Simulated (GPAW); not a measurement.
# Dielectric function and optical constants of SnS2 (Berndtite-2T)

Aim: the dielectric function of SnS2 (Berndtite-2T), and the optical constants that follow from it. The cell comes from an older database entry, whose edges can differ from later determinations, mostly by under a per cent.

Main program and level: GPAW 26.7.0; DFT, PBE, plane-wave PAW (GPAW data sets), scalar-relativistic, RPA, optical limit.

The database entry behind the starting cell differs from later determinations by our own check (c about 0.5 % short), so it need not match the best structure at ambient conditions.

### Step 1. The structure

Symmetry: P-3m1, No. 164, trigonal system. The conventional cell has a = 3.639 Å, b = 3.639 Å, c = 5.868 Å, α = 90.00°, β = 90.00°, γ = 120.00°. Sn has 6 S at 2.56 Å nearest. S has 3 Sn at 2.56 Å nearest. Farther neighbours and most contacts between anions are not listed.

### Step 2. Ground state

The self-consistent density comes first; it also tells whether there is a gap, which decides the occupations and the need for a Drude term.

This step: DFT, PBE, plane-wave PAW (GPAW data sets), scalar-relativistic, ground state (GPAW 26.7.0).

File gs.py:

```python
from ase import Atoms
from ase.dft.bandgap import bandgap
from gpaw import GPAW, PW, FermiDirac

atoms = Atoms(['Sn', 'S', 'S'],
              cell=[[3.639000000016, 0.000000000000, 0.000000000000],
                    [-1.819500000008, 3.151466444386, 0.000000000000],
                    [0.000000000000, 0.000000000000, 5.868000000000]],
              scaled_positions=[[0.000000000000, 0.000000000000, 0.000000000000],
                                [0.666666666667, 0.333333333333, 0.750000000000],
                                [0.333333333333, 0.666666666667, 0.250000000000]],
              pbc=[True, True, True])
atoms.calc = GPAW(mode=PW(500), xc='PBE', kpts={'size': (7, 7, 4), 'gamma': True},
                  occupations=FermiDirac(0.05), maxiter=150, txt='gs.txt')
print('energy (eV)', atoms.get_potential_energy())
print('Fermi level (eV)', atoms.calc.get_fermi_level())
print('valence electrons', atoms.calc.get_number_of_electrons())
print('gap (eV)', bandgap(atoms.calc, output=None)[0])
print('direct gap (eV)', bandgap(atoms.calc, direct=True, output=None)[0])
atoms.calc.write('gs.gpw')
```

Command:

```bash
$ OMP_NUM_THREADS=1 python gs.py
```

Numbers of over 12 decimals in the logs are rounded to 6 here.

The log of the run:

```text
__  _  _
 | _ |_)|_||  |
 |__||  | ||/\| - 26.7.0

Versions:
  Python: 3.12.14
  ASE:    3.29.0
  Numpy:  2.5.5
  Scipy:  1.18.1
  Libxc:  7.0.0

Input parameters:
  mode=PW(ecut=500.0),
  kpts=MonkhorstPack(size=(7, 7, 4), gamma=True),
  maxiter=150,
  occupations=Occupations(name='fermi-dirac', width=0.05, fixmagmom=False),
  xc=XC(name='PBE')

Diagonalizing LCAO Hamiltonian
Converting LCAO to pw mode

            S

         S

       Sn

Atoms  # Å, Bohr magnetons
|   | symbol |         x |        y |        z |    initial magnetic moments |
| 0 |     Sn |  0.000000 | 0.000000 | 0.000000 | ( 0.0000,  0.0000,  0.0000) |
| 1 |      S |  1.819500 | 1.050489 | 4.401000 | ( 0.0000,  0.0000,  0.0000) |
| 2 |      S | -0.000000 | 2.100978 | 1.467000 | ( 0.0000,  0.0000,  0.0000) |

Unit cell  # Å
| periodic |         x |        y |        z |  lengths |     angles |
|      yes |  3.639000 | 0.000000 | 0.000000 | 3.639000 |  90.000000 |
|      yes | -1.819500 | 3.151466 | 0.000000 | 3.639000 |  90.000000 |
|      yes |  0.000000 | 0.000000 | 5.868000 | 5.868000 | 120.000000 |

Number of symmetries: 12
Symmetry operations  # r_c * U_cc + t_c -> r_c
|    | kind |            matrix            |
|  0 |  σ   |  1, 1, 0,  0,-1, 0,  0, 0, 1 |
|  1 |  S6  |  1, 1, 0, -1, 0, 0,  0, 0,-1 |
|  2 |  E   |  1, 0, 0,  0, 1, 0,  0, 0, 1 |
|  3 |  C2  |  1, 0, 0, -1,-1, 0,  0, 0,-1 |
|  4 |  C2  |  0, 1, 0,  1, 0, 0,  0, 0,-1 |
|  5 |  C3  |  0, 1, 0, -1,-1, 0,  0, 0, 1 |
|  6 |  S6  |  0,-1, 0,  1, 1, 0,  0, 0,-1 |
|  7 |  σ   |  0,-1, 0, -1, 0, 0,  0, 0, 1 |
|  8 |  σ   | -1, 0, 0,  1, 1, 0,  0, 0, 1 |
|  9 |  i   | -1, 0, 0,  0,-1, 0,  0, 0,-1 |
| 10 |  C3  | -1,-1, 0,  1, 0, 0,  0, 0, 1 |
| 11 |  C2  | -1,-1, 0,  0, 1, 0,  0, 0,-1 |

BZ-sampling:
  Number of BZ points: 196
  Number of IBZ points: 28

  Monkhorst-Pack size: [7, 7, 4]
  Monkhorst-Pack shift: [0.0, 0.0, 0.125]

K-points  # in reciprocal-cell coordinates
|     |                                coordinates |     weight |
|   0 | (  0.00000000,   0.00000000,   0.00000000) | 0.00510204 |
|   1 | (  0.00000000,   0.00000000,   0.25000000) | 0.01020408 |
|   2 | (  0.00000000,   0.00000000,   0.50000000) | 0.00510204 |
|   3 | (  0.14285714,   0.00000000,  -0.25000000) | 0.03061224 |
|   4 | (  0.14285714,   0.00000000,   0.00000000) | 0.03061224 |
|   5 | (  0.14285714,   0.00000000,   0.25000000) | 0.03061224 |
|   6 | (  0.14285714,   0.00000000,   0.50000000) | 0.03061224 |
|   7 | (  0.28571429,  -0.14285714,   0.00000000) | 0.03061224 |
|   8 | (  0.28571429,  -0.14285714,   0.25000000) | 0.06122449 |
|   9 | (  0.28571429,  -0.14285714,   0.50000000) | 0.03061224 |
| ... |                                            |            |
|  27 | (  0.42857143,   0.42857143,   0.50000000) | 0.03061224 |

Plane wave coefficients: 1737
Cutoff: 500.0 eV

Spin-components: 1 (collinear spins)
Bands:           17
Projectors:      16
Spin-degeneracy: 2
Datatype:        complex128

Parallelization:
  kpt:    1
  domain: 1
  band:   1

Density:
  Valence electrons: 26.0
  Components: 1
  Grid points: [20 20 32]
  Charge: 0.0  # |e|

Potential:
  Grid points: [20 20 32]

species:
  Sn:
    name:    Tin
    id:
    Z:       50.0
    valence: 14
    core:    36
    charge:  0.0  # [|e|]
    compensation charges:
      type: gauss
      rc: 0.38  # [Å]
      lmax: 2
    cutoffs:
      filter: 2.23  # [Å]
      core: 2.35  # [Å]
    projectors
    | kind |    occ | energy [eV] | rcut [Å] |
    |   5s |  2.000 |     -10.538 |    1.201 |
    |   5p |  2.000 |      -3.696 |    1.270 |
    |   4d | 10.000 |     -25.845 |    1.185 |
    |    s |        |      16.674 |    1.201 |
    |    p |        |      23.515 |    1.270 |
    |    d |        |       1.367 |    1.185 |

    Using partial waves for Sn as LCAO basis

  S:
    name:    Sulfur
    id:
    Z:       16.0
    valence: 6
    core:    10
    charge:  0.0  # [|e|]
    compensation charges:
      type: gauss
      rc: 0.24  # [Å]
      lmax: 2
    cutoffs:
      filter: 1.77  # [Å]
      core: 1.66  # [Å]
    projectors
    | kind |    occ | energy [eV] | rcut [Å] |
    |   3s |  2.000 |     -17.254 |    0.974 |
    |   3p |  4.000 |      -7.008 |    0.979 |
    |    s |        |       9.957 |    0.974 |
    |    p |        |      20.203 |    0.979 |
    |    d |        |       0.000 |    0.900 |

    Using partial waves for S as LCAO basis

Reference energy: -189725.933102  # eV

eigensolver:
  PPCG
  Converge bands: occupied
  niter=2

density mixing:
  MSR1-Mixer
  Pratt-step length: 0.05
  Maximum mixing coefficient: 0.75
  Old densities: 10
  SVD Regularization: 0.005
  Good broyden scale: 1.0
  Trust region scale: 1.0
  Backstep threshold: 4.0
  History deletion threshold: 6.0
  Fourier metric: weight=20.0, sigma=0.015

occupation numbers:
  Fermi-Dirac:
    width: 0.0500  # eV

poisson solver:
  ecut: 4000.0  # eV

xc functional:
  name: PBE with 2 nearest neighbor stencil

convergence criteria:
- Maximum [total energy] change in last 3 cyles: 0.0005 eV / valence electron
- Maximum integral of absolute [dens]ity change: 0.0001 electrons / valence electron
- Maximum integral of absolute [eigenst]ate change: 4e-08 eV^2 / valence electron
maximum number of iterations: 150

SCF iterations
|iter     |      energy | eigst |  dens |
|iter:   1||  -13.763807 | +0.22 |       |
|iter:   2||  -13.680504 | -1.50 | -1.14 |
|iter:   3||  -13.359421 | -1.48 | -1.18 |
|iter:   4||  -13.326187 | -2.06 | -1.60 |
|iter:   5||  -13.326054 | -3.59 | -1.95 |
|iter:   6||  -13.325802c| -3.72 | -2.35 |
|iter:   7||  -13.325811c| -5.36 | -3.33 |
|iter:   8||  -13.325813c| -6.52 | -3.90 |
|iter:   9||  -13.325814c| -7.50c| -4.46c|

Converged in 9 steps
SCF loop duration: 15.997 s (1.777 s/step)
Energy contributions relative to reference atoms: (reference = -189725.933102)

Energy contributions:
  Kinetic:          24.300416
  Coulomb:         -21.892909
  Zero:              0.053233
  External:          0.000000
  Xc:              -15.786554
  Entropy:          -0.000000
  Spinorbit:         0.000000
  ----------------------------
  Free energy:     -13.325814
  Extrapolated:    -13.325814

dipole moment: (-6.043604, -10.467828, -19.490995)  # |e|*Ang

Fermi level: 5.522
Eigenvalues  # (at kpt = [0.000, 0.000, 0.000])
| band index |      eig [eV] | occ [0-2] |
|          0 |       -16.175 |     2.000 |
|        ... |               |           |
|          5 |        -9.092 |     2.000 |
|          6 |        -7.007 |     2.000 |
|          7 |        -0.871 |     2.000 |
|          8 |         4.124 |     2.000 |
|          9 |         4.124 |     2.000 |
|         10 |         4.408 |     2.000 |
|         11 |         4.408 |     2.000 |
|         12 |         4.785 |     2.000 |
|         13 |         6.765 |     0.000 |
|         14 |         8.427 |     0.000 |
|         15 |        10.215 |     0.000 |
|         16 |        10.215 |     0.000 |

Gap: 1.469 eV
Transition (v -> c):
  (s=0, k=0, n=12, [0.00, 0.00, 0.00]) -> (s=0, k=18, n=13, [0.43, 0.00, -0.25])
Direct/indirect transitions are different
Direct gap: 1.939 eV
Transition at: (s=0, k=18, n=12, [0.43, 0.00, -0.25])

--- standard output ---
energy (eV) -13.325814
Fermi level (eV) 5.521702
valence electrons 26.0
gap (eV) 1.468635
direct gap (eV) 1.939460
```

Run time: 18 s. Hardware: 1 thread of Arm Neoverse N1, shared host; peak memory 0.16 GiB.

This step gave:

```
energy                 : -13.33 eV
Fermi energy           : 5.522 eV
gap on the k-mesh      : 1.469 eV
direct gap on the mesh : 1.939 eV
electrons              : 26
```

There is a gap, 1.47 eV on this mesh (points off the mesh can give less), so no carriers' term is needed.

### Step 3. Bands for the response

The response needs many more empty bands than the density does.

This step: DFT, PBE, plane-wave PAW (GPAW data sets), scalar-relativistic, bands at fixed density (GPAW 26.7.0).

File nscf.py:

```python
from ase.dft.bandgap import bandgap
from gpaw import GPAW, FermiDirac

calc = GPAW('gs.gpw').fixed_density(kpts={'size': (10, 10, 6), 'gamma': True}, nbands=52, convergence={'bands': 46},
                                    occupations=FermiDirac(0.001), txt='nscf.txt')
print('gap (eV)', bandgap(calc, output=None)[0])
print('direct gap (eV)', bandgap(calc, direct=True, output=None)[0])
print('top band over the Fermi level (eV)', min(calc.get_eigenvalues(kpt=k)[45] for k in range(len(calc.get_ibz_k_points()))) - calc.get_fermi_level())
calc.write('full.gpw', mode='all')
```

Command:

```bash
$ OMP_NUM_THREADS=1 python nscf.py
```

The log of the run:

```text
Diagonalizing LCAO Hamiltonian
Converting LCAO to pw mode
convergence criteria:
- Maximum integral of absolute [eigenst]ate change: 4e-08 eV^2 / valence electron
maximum number of iterations: 150

SCF iterations
|iter     |      energy | eigst |  dens |
|iter:   1||             | +3.62 |       |
|iter:   2||             | +2.30 |       |
|iter:   3||             | +1.35 |       |
|iter:   4||             | +0.24 |       |
|iter:   5||             | -0.74 |       |
|iter:   6||             | -1.70 |       |
|iter:   7||             | -2.54 |       |
|iter:   8||             | -3.50 |       |
|iter:   9||             | -4.32 |       |
|iter:  10||             | -5.26 |       |
|iter:  11||             | -6.07 |       |
|iter:  12||             | -6.92 |       |
|iter:  13||             | -7.39 |       |
|iter:  14||             | -7.86c|       |
SCF steps: 14
  __  _  _
 | _ |_)|_||  |
 |__||  | ||/\| - 26.7.0

Versions:
  Python: 3.12.14
  ASE:    3.29.0
  Numpy:  2.5.5
  Scipy:  1.18.1
  Libxc:  7.0.0

Input parameters:
  mode=PW(ecut=500.0),
  convergence={'bands': 46},
  gpts=array([20, 20, 32]),
  kpts=MonkhorstPack(size=(10, 10, 6), gamma=True),
  maxiter=150,
  nbands=52,
  occupations=Occupations(name='fermi-dirac', width=0.001, fixmagmom=False),
  parallel={},
  xc=XC(name='PBE')

--- standard output ---
gap (eV) 1.444209
direct gap (eV) 1.971524
top band over the Fermi level (eV) 28.245418
```

Run time: 3.1 min. Hardware: 1 thread; peak memory 0.28 GiB.

Read-outs, printed or worked out from the files:

```
gap on the k-mesh      : 1.444 eV
direct gap on the mesh : 1.972 eV
```

### Step 4. Dielectric function, RPA

Local fields let the induced charge screen the field inside the cell, which as a rule lowers ε, most along directions where the density is uneven.

This step: DFT, PBE, plane-wave PAW (GPAW data sets), scalar-relativistic, RPA, optical limit (GPAW 26.7.0).

File df.py:

```python
from gpaw.response.df import DielectricFunction

df = DielectricFunction('full.gpw', frequencies={'type': 'nonlinear', 'domega0': 0.03, 'omega2': 8},
                        ecut=60,
                        eta=0.1,
                        nbands=46,
                        txt='df.txt')
for direction in ['x', 'z']:
    df.get_dielectric_function(xc='RPA', direction=direction, filename=f'df_{direction}.csv')
```

Command:

```bash
$ OMP_NUM_THREADS=1 python df.py
```

The log of the run:

```text
Using integrator: PointIntegrator
NonLinearFrequencyDescriptor(from 0.000 to 52.232 eV, 471 points)
Nonperiodic BCs:  [False False False]
Using integrator: PointIntegrator
NonLinearFrequencyDescriptor(from 0.000 to 52.232 eV, 471 points)
Nonperiodic BCs:  [False False False]

Calculating chi0 body with:
    Ground state adapter containing:
    Number of spins: 1
    Number of kpoints: 600
    Number of irreducible kpoints: 72
    Number of completely occupied states: 13
    Number of partially occupied states: 13

    Linear response parametrization:
    q_c: [0.0, 0.0, 0.0]
    Number of frequency points: 471
    Planewave cutoff: 60.0
    Number of bands: 46
    Number of planewaves: 67
    Broadening (eta): 0.1

Integrating chi0 body.

Symmetries of q_c:
    Direct symmetries (Uq -> q): 12
    Indirect symmetries (TUq -> q): 0
In total 12 allowed symmetries.

72 groups of equivalent kpoints. 88.0% reduction.

Integral kind: spectral function

Calculating chi0 optical extensions with:
    Ground state adapter containing:
    Number of spins: 1
    Number of kpoints: 600
    Number of irreducible kpoints: 72
    Number of completely occupied states: 13
    Number of partially occupied states: 13

    Linear response parametrization:
    Number of frequency points: 471
    Planewave cutoff: 60.0
    Number of bands: 46
    Number of planewaves: 67
    Broadening (eta): 0.1
Integrating chi0 head and wings.

Symmetries of q_c:
    Direct symmetries (Uq -> q): 12
    Indirect symmetries (TUq -> q): 0
In total 12 allowed symmetries.

72 groups of equivalent kpoints. 88.0% reduction.

Integral kind: spectral function wings
```

It took 30 s on 1 thread; peak memory 0.33 GiB.

This step gave:

| Item | Value |
| --- | --- |
| electronic dielectric constant ε∞, mean over x, y and z (by symmetry where fewer were run) | 7.226 |
| main peak of Im epsilon, first axis | 4.944 eV |

The Im ε has structure finer than the step of the table below, so its rows give means over 1 eV, whole bins alone (the curve runs from 0 to 21.9 eV). Peaks (eV: height): E ∥ x 4.1: 11.5, 4.9: 14.1, 5.8: 12.9, 6.4: 8.91; E ∥ z 2.4: 6.22, 6.0: 6.05, 6.5: 5.06, 10.1: 6.44, 11.8: 4.18.

Values under the direct gap are tails of Lorentzian lines. Table of Im ε by photon energy; means over each step:

```csv
photon energy (eV),E ∥ x,E ∥ z
1,0.0919,0.0991
2,1.03,2.50
3,3.64,3.73
4,9.32,1.17
5,11.4,2.12
6,10.1,5.08
7,6.54,4.55
8,3.71,3.75
9,3.53,4.21
10,2.72,5.89
11,1.86,4.25
12,1.36,3.44
13,1.07,2.12
14,0.958,1.28
15,0.817,0.864
16,0.603,0.725
17,0.492,0.637
18,0.378,0.496
19,0.365,0.350
20,0.385,0.299
21,0.308,0.223
```

The Re ε by photon energy:

```csv
photon energy (eV),E ∥ x,E ∥ z
0.0,7.94,5.79
0.5,8.03,5.88
1.0,8.32,6.16
1.5,8.94,6.85
2.0,10.1,8.74
2.5,11.0,5.15
3.0,10.7,3.08
3.5,12.5,3.05
4.0,10.8,3.95
4.5,6.45,5.06
5.0,4.02,6.30
5.5,2.99,6.89
6.0,-2.85,3.73
6.5,-1.61,3.45
7.0,-2.29,2.45
7.5,-2.73,2.18
8.0,-1.73,1.87
8.5,-0.947,2.27
9.0,-1.46,3.74
9.5,-1.30,2.18
10.0,-1.68,1.15
10.5,-1.57,-0.562
11.0,-1.17,-0.861
11.5,-1.20,-0.807
12.0,-1.04,-1.52
12.5,-0.780,-1.69
13.0,-0.729,-1.72
13.5,-0.457,-1.39
14.0,-0.368,-1.10
14.5,-0.377,-0.974
15.0,-0.399,-0.757
15.5,-0.351,-0.526
16.0,-0.216,-0.386
16.5,-0.136,-0.288
17.0,-0.0868,-0.232
17.5,-0.0188,-0.221
18.0,0.0622,-0.152
18.5,0.154,-0.120
19.0,0.212,-0.0351
19.5,0.244,0.0767
20.0,0.294,0.139
20.5,0.228,0.155
21.0,0.264,0.202
21.5,0.313,0.301
```

Table of refractive index n and extinction k by photon energy:

```csv
photon energy (eV),"n, E ∥ x","k, E ∥ x","n, E ∥ z","k, E ∥ z"
0,2.82,0,2.41,0
1,2.88,0.0147,2.48,0.0173
2,3.18,0.157,2.97,0.314
3,3.33,0.659,2.04,1.04
4,3.64,1.55,2.01,0.292
5,3.01,2.24,2.54,0.372
6,1.88,2.53,2.31,1.27
7,1.41,2.07,1.97,1.20
8,1.06,1.69,1.69,0.998
9,1.21,1.71,2.11,0.848
10,0.903,1.58,1.94,1.61
11,0.689,1.28,1.29,1.59
12,0.560,1.16,1.07,1.63
13,0.561,1.02,0.751,1.51
14,0.568,0.831,0.523,1.17
15,0.501,0.806,0.406,0.960
16,0.477,0.666,0.506,0.801
17,0.466,0.552,0.490,0.687
18,0.463,0.390,0.419,0.572
19,0.568,0.333,0.386,0.429
20,0.632,0.324,0.479,0.301
21,0.574,0.256,0.497,0.212
```

The reflectivity at normal incidence has structure finer than the step of the table below, so its rows give means over 0.5 eV, whole bins alone (the curve runs from 0 to 21.9 eV). Peaks (eV: height): E ∥ x 5.92: 50.0, 6.82: 46.9, 7.44: 47.6, 9.22: 40.4, 10.17: 45.1, 11.79: 43.4, 13.17: 37.4; E ∥ z 2.36: 28.9, 5.97: 27.0, 10.59: 36.6, 12.42: 46.6, 13.25: 48.0, 16.23: 37.2.

Reflectivity at normal incidence against photon energy; means over each step:

```csv
photon energy (eV),E ∥ x (%),E ∥ z (%)
0.5,22.9,17.3
1.0,23.6,18.2
1.5,24.9,20.1
2.0,27.3,25.0
2.5,29.4,25.7
3.0,29.5,19.8
3.5,32.6,11.1
4.0,38.3,12.1
4.5,36.5,15.2
5.0,40.7,19.5
5.5,41.7,24.3
6.0,46.8,24.7
6.5,42.8,23.1
7.0,44.1,21.9
7.5,46.2,22.1
8.0,42.0,19.1
8.5,33.7,17.1
9.0,36.3,19.5
9.5,37.7,27.8
10.0,41.8,31.3
10.5,41.9,34.8
11.0,37.7,34.5
11.5,38.7,32.1
12.0,41.3,37.7
12.5,36.4,41.4
13.0,34.8,42.8
13.5,31.4,45.6
14.0,28.4,43.0
14.5,28.5,42.1
15.0,30.3,42.4
15.5,30.5,36.0
16.0,27.9,32.5
16.5,26.4,31.8
17.0,24.2,27.5
17.5,23.0,28.9
18.0,19.2,28.5
18.5,14.3,27.3
19.0,11.8,25.7
19.5,10.3,19.5
20.0,9.10,16.4
20.5,10.8,14.8
21.0,9.67,12.7
21.5,8.00,8.71
```

The Im ε, E ∥ x has structure finer than the step of the table below, so its rows give means over 0.5 eV, whole bins alone (the curve runs from 0 to 21.9 eV). Peaks (eV: height): without local fields 4.11: 14.4, 4.93: 16.5, 5.56: 15.1, 8.83: 6.15; with local fields 4.11: 11.5, 4.93: 14.1, 5.82: 12.9, 6.44: 8.91.

Values under the direct gap are tails of Lorentzian lines. Im ε, E ∥ x against photon energy; means over each step:

```csv
photon energy (eV),without local fields,with local fields
0.5,0.0425,0.0368
1.0,0.0989,0.0862
1.5,0.218,0.195
2.0,0.980,0.934
2.5,2.91,2.66
3.0,4.51,3.91
3.5,5.79,4.62
4.0,13.0,10.4
4.5,12.2,10.2
5.0,14.3,12.2
5.5,14.2,11.8
6.0,11.5,9.88
6.5,9.15,8.07
7.0,6.18,6.26
7.5,4.80,5.06
8.0,3.88,3.67
8.5,4.25,3.09
9.0,5.02,3.89
9.5,3.77,3.21
10.0,2.85,2.72
10.5,2.20,2.08
11.0,1.98,1.79
11.5,1.78,1.79
12.0,1.28,1.30
12.5,1.20,1.13
13.0,1.14,1.12
13.5,1.04,0.955
14.0,0.906,0.950
14.5,0.723,0.936
15.0,0.556,0.805
15.5,0.473,0.688
16.0,0.429,0.618
16.5,0.387,0.531
17.0,0.355,0.505
17.5,0.306,0.424
18.0,0.266,0.366
18.5,0.242,0.365
19.0,0.214,0.370
19.5,0.191,0.354
20.0,0.184,0.399
20.5,0.138,0.370
21.0,0.121,0.300
21.5,0.118,0.284
```

Optical constants at common wavelengths, from n + ik = √ε:

```csv
wavelength (nm),n x,k x,R (%) x,1/α x,n z,k z,R (%) z,1/α z
1550,2.86,0.011,23.2,11 µm,2.45,0.012,17.7,10.0 µm
1064,2.91,0.018,23.9,4.6 µm,2.51,0.023,18.6,3.7 µm
633,3.18,0.140,27.3,361 nm,2.95,0.259,24.7,195 nm
450,3.24,0.559,29.2,64 nm,2.27,1.000,22.3,36 nm
405,3.25,0.713,30.0,45 nm,1.94,1.004,19.6,32 nm
365,3.38,0.481,30.4,60 nm,1.75,0.553,11.1,53 nm
248,3.01,2.240,42.9,8.8 nm,2.54,0.372,19.8,53 nm
```

Below the direct gap, k and the depth come from the tails of the Lorentzian lines, not from transitions.

Rows near the edge hang on the gap, which this functional as a rule makes too small, and phonon-assisted absorption is left out.

At 1064 nm the birefringence n(z) − n(x) is -0.398: the crystal is uniaxial negative at this level.

### Step 5. Results

| Item | Value |
| --- | --- |
| electronic dielectric constant ε∞, mean over x, y and z (by symmetry where fewer were run) (RPA) | 7.23 |
| main peak of Im epsilon, first axis | 4.94 eV |

In words: At this level (PBE, RPA) SnS2 has a mean ε∞ = 7.23 and n = 2.86 at 1550 nm (E ∥ x), and Im ε peaks at 4.9 eV (E ∥ x). On the mesh the gap is 1.44 eV and the least direct gap 1.97 eV, so on this mesh the band edges lie at different points. Local fields change the static value along x from 8.97 to 7.94 (-11 %). Distinct maxima of Im ε, read by a parabola through the highest points, lie at 4.11 eV (12), 4.94 eV (14), 5.80 eV (13) and 6.46 eV (9.0) for E ∥ x. The static values by axis are 7.94 (x), 5.79 (z). At 1064 nm the birefringence n(z) − n(x) is -0.398: the crystal is uniaxial negative at this level. Excitons and phonon-assisted transitions are missing; PBE gaps are as a rule too small, which pulls the onset down and ε∞ up. Spin-orbit coupling is left out although heavy atoms are present. The sum runs over mesh points, so small or evenly spaced maxima can still be ripples of the mesh. The mesh misses the corner K of the hexagonal zone, so gaps read from it can be too wide where band edges lie there.

[Machine, clock and banner lines and Python warnings are left out of the logs.]

[Logs are printed without paths, hosts, clocks, repeated set-up lines and the standing remarks that a program may print on its own settings, such as how far it seeks lower states.]

[Hosts, paths, dates, database ids (printed as entryN), source tags and the programs' standing remarks are cut or masked in the printed files.]
